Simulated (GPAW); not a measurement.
# Quasiparticle gap of GeSe (Pnma) in GPAW

How does a plane-wave GW calculation on GeSe (Pnma) run from the first input to the gap?

Main program and level: GPAW 26.7.0; PBE and many-body steps on it, plane waves.

Report form: the programs' logs are mostly left out.

The database entry behind the starting cell differs from later determinations by our own check (about 0.3 % short), so it need not match the best structure at ambient conditions.

## 1. Set-up

It takes space group Pnma (No. 62, orthorhombic). The conventional cell has a = 10.790 Å, b = 3.820 Å, c = 4.380 Å, α = 90.00°, β = 90.00°, γ = 90.00°. Nearest to Ge lie 3 Se at 2.54 to 2.58 Å. Nearest to Se lie 3 Ge at 2.54 to 2.58 Å. Farther neighbours and most contacts between anions are not listed.

Structure file:

```
Ge Se
1.0
    10.79000    0.00000    0.00000
     0.00000    3.82000    0.00000
     0.00000    0.00000    4.38000
Ge Se
4 4
Cartesian
  1.3056 2.8650 3.9157
  6.7006 2.8650 2.6543
  4.0894 0.9550 1.7257
  9.4844 0.9550 0.4643
  9.1931 2.8650 2.1769
  3.7981 2.8650 0.0131
  6.9919 0.9550 4.3669
  1.5969 0.9550 2.2031
```

The cell and positions come from the Crystallography Open Database and are kept as given unless a step says otherwise.

## 2. Ground state

This step: GPAW 26.7.0; DFT, PBE, plane waves, PAW.

The ground-state density comes first.

run.py

```python
import json
import numpy as np
from gpaw.mpi import world
from ase import Atoms
from gpaw import GPAW, PW, FermiDirac

atoms = Atoms(['Ge', 'Ge', 'Ge', 'Ge', 'Se', 'Se', 'Se', 'Se'],
    cell=[[10.7900000000, 0.0000000000, 0.0000000000],
      [0.0000000000, 3.8200000000, 0.0000000000],
      [0.0000000000, 0.0000000000, 4.3800000000]],
    scaled_positions=[[0.1210000000, 0.7500000000, 0.8940000000],
      [0.6210000000, 0.7500000000, 0.6060000000],
      [0.3790000000, 0.2500000000, 0.3940000000],
      [0.8790000000, 0.2500000000, 0.1060000000],
      [0.8520000000, 0.7500000000, 0.4970000000],
      [0.3520000000, 0.7500000000, 0.0030000000],
      [0.6480000000, 0.2500000000, 0.9970000000],
      [0.1480000000, 0.2500000000, 0.5030000000]],
    pbc=(True, True, True))
calc = GPAW(mode=PW(450),
    xc='PBE',
    kpts={'size': (2, 6, 6), 'gamma': True},
    occupations=FermiDirac(0.001),
    nbands=-10,
    convergence={'density': 1e-6, 'bands': -3},
    maxiter=100,
    txt='gs.txt')
atoms.calc = calc
res = {'energy': atoms.get_potential_energy()}
kpts = calc.get_ibz_k_points()
res['kpts'] = kpts
res['eigenvalues'] = [calc.get_eigenvalues(kpt=k) for k in range(len(kpts))]
res['n_electrons'] = calc.get_number_of_electrons()
calc.write('gs.gpw')

if world.rank == 0:
    with open('result.json', 'w') as f:
        json.dump(res, f, default=lambda x: x.tolist())
```

Started as:

```sh
$ mpirun -n 8 gpaw python run.py
```

Run time: 17 s. Hardware: 8 MPI ranks of Intel Xeon Platinum 8259CL at 2.50GHz (Skylake/Cascade Lake), shared host; peak memory 1.6 GiB; 2.2 min of CPU time.

This step gave:

```
total energy               : -33.70 eV
gap                        : 0.6254 eV
k of the valence top       : 0, 0, 0.3333
k of the conduction bottom : 0, 0, 0
least direct gap           : 0.7203 eV
```

The gap is indirect, with the least direct gap 0.09 eV higher.

## 3. Empty states on the mesh, 2×4×4 mesh, 419 bands

The sums over transitions need many empty states on a uniform mesh; this step solves for them.

run.py

```python
import json
import numpy as np
from gpaw.mpi import world
from gpaw import GPAW

calc = GPAW('gs.gpw').fixed_density(kpts={'size': (2, 4, 4), 'gamma': True},
    parallel={'domain': 1, 'band': 1},
    txt='nscf.txt')
calc.diagonalize_full_hamiltonian(nbands=419)
calc.write('full.gpw', mode='all')
res = {}
kpts = calc.get_ibz_k_points()
res['kpts'] = kpts
res['eigenvalues'] = [calc.get_eigenvalues(kpt=k) for k in range(len(kpts))]
res['n_electrons'] = calc.get_number_of_electrons()

if world.rank == 0:
    with open('result.json', 'w') as f:
        json.dump(res, f, default=lambda x: x.tolist())
```

Started as:

```sh
$ mpirun -n 8 gpaw python run.py
```

Wall time 2.2 min (8 MPI ranks); peak memory 11 GiB.

This step gave:

```yaml
gap: 0.7203 eV
k_of_the_valence_top: 0, 0, 0
k_of_the_conduction_bottom: 0, 0, 0
least_direct_gap: 0.7203 eV
k_points_computed: 20
lowest_point_of_the_top_converged_band_above_the_valence_top: 87.1071 eV
```

On this mesh the gap is 0.720 eV. The earlier step found 0.625 eV, so this mesh misses an edge.

## 4. Screening and self-energy, 2×4×4 mesh, 190 bands, screening to 60 eV

Now the one-shot GW correction: screening in the RPA, then the self-energy of the levels asked for.

This step: G0W0 on PBE, plane waves, PAW.

run.py

```python
import json
import numpy as np
from gpaw.mpi import world
from gpaw.response.g0w0 import G0W0

gw = G0W0('full.gpw',
    filename='gw',
    kpts=[0],
    bands=(18, 22),
    ecut=60,
    nbands=190,
    integrate_gamma='WS',
    ppa=True)
gw.calculate()
res = {mode: {k: v for k, v in r.items() if k != 'sigma_eskwn'}
       for mode, r in gw.all_results.items()}

if world.rank == 0:
    with open('result.json', 'w') as f:
        json.dump(res, f, default=lambda x: x.tolist())
```

Started as:

```sh
$ mpirun -n 8 gpaw python run.py
```

The job ended after 2.4 min (8 MPI ranks; peak memory 3.2 GiB).

This step gave:

- G0W0 gap on the points computed: 0.9491 eV
- least direct G0W0 gap on the computed points: 0.9491 eV
- Z at the valence top: 0.7813
- Z at the conduction bottom: 0.7928
- starting gap on the mesh: 0.7203 eV
- k of the valence top: 0, 0, 0
- k of the conduction bottom: 0, 0, 0

The gap on the mesh goes from 0.72 eV to 0.95 eV, a correction of +0.23 eV. The start differs from the 0.63 eV found before because the two sample other k points.

Limits: finite bands, cutoff and mesh; no spin-orbit coupling; coarse k mesh. v1 is the top filled band, c1 the lowest empty one. Levels before and after the correction, in eV, zero at the valence-band top of each column:

```tsv
	conduction bottom	valence top
Kohn-Sham	0.72	0.00
G0W0	0.95	0.00
```

```tsv
	level	energy (eV)
Kohn-Sham	Γ v2	-0.736
Kohn-Sham	Γ v1	0.000
Kohn-Sham	Γ c1	0.720
Kohn-Sham	Γ c2	2.727
G0W0	Γ v2	-0.870
G0W0	Γ v1	0.000
G0W0	Γ c1	0.949
G0W0	Γ c2	2.909
```

## 5. Where the time went

Times are wall times on 8 MPI ranks of Intel Xeon Platinum 8259CL at 2.50GHz (Skylake/Cascade Lake), shared host, good to a factor of about two.

```tsv
step	time	share	memory (GiB)
ground state	17 s	6 %	1.6
empty states on the mesh	2.2 min	45 %	11
screening and self-energy	2.4 min	49 %	3.2
```

## 6. What came out

| Quantity | Value |
| --- | --- |
| PBE gap | 0.63 eV, indirect |
| G0W0 gap on the mesh | 0.95 eV |
| G0W0 gap over the zone (rigid shift) | 0.85 eV |
| GW settings | 2×4×4 mesh, 190 bands, screening to 60 eV, Godby-Needs plasmon pole |
| known limits | not at the basis limit; no spin-orbit coupling; coarse k mesh |

**Reading.** G0W0 moves the gap on the mesh from 0.72 eV to 0.95 eV (+0.23 eV), with Z of 0.78 and 0.79 at the edges. The mesh misses the band edges by 0.09 eV in all; a rigid shift gives 0.85 eV for the zone. Only 1 of the mesh's irreducible points was corrected, so a valley elsewhere could overtake. Bands and cutoff are finite, so the gap is not at the basis limit. The miss can reach some tenths of an eV and take either sign; the mesh is an error of its own. These stock PAW sets were not made for GW; the filled d or f shell of Ge and Se lies in the frozen core, which bears on start and correction. In the G0W0 run levels were corrected at 1 k point alone, so a gap called «on the mesh» is the least over those, and an edge elsewhere would be missed. A denser mesh or path gives a starting gap of 0.63 eV: the GW mesh misses a band edge, so its gaps are not the fundamental one. The 2×4×4 mesh is coarse for this cell, which bears on the long-range parts of exchange and screening. The many-body steps are scalar-relativistic: spin-orbit coupling is not in them.

[Paths, hosts, dates, memory and timing lines, banners, echoed tables and standing remarks are left out of the program output.]

[Logs are printed without paths, hosts, clocks, repeated set-up lines and the standing remarks that a program may print on its own settings, such as how far it seeks lower states.]

[Runs of the session that timed out or met a known fault of the program may be left out.]

[Hosts, paths, dates, database ids (printed as entryN), source tags and the programs' standing remarks are cut or masked in the printed files.]
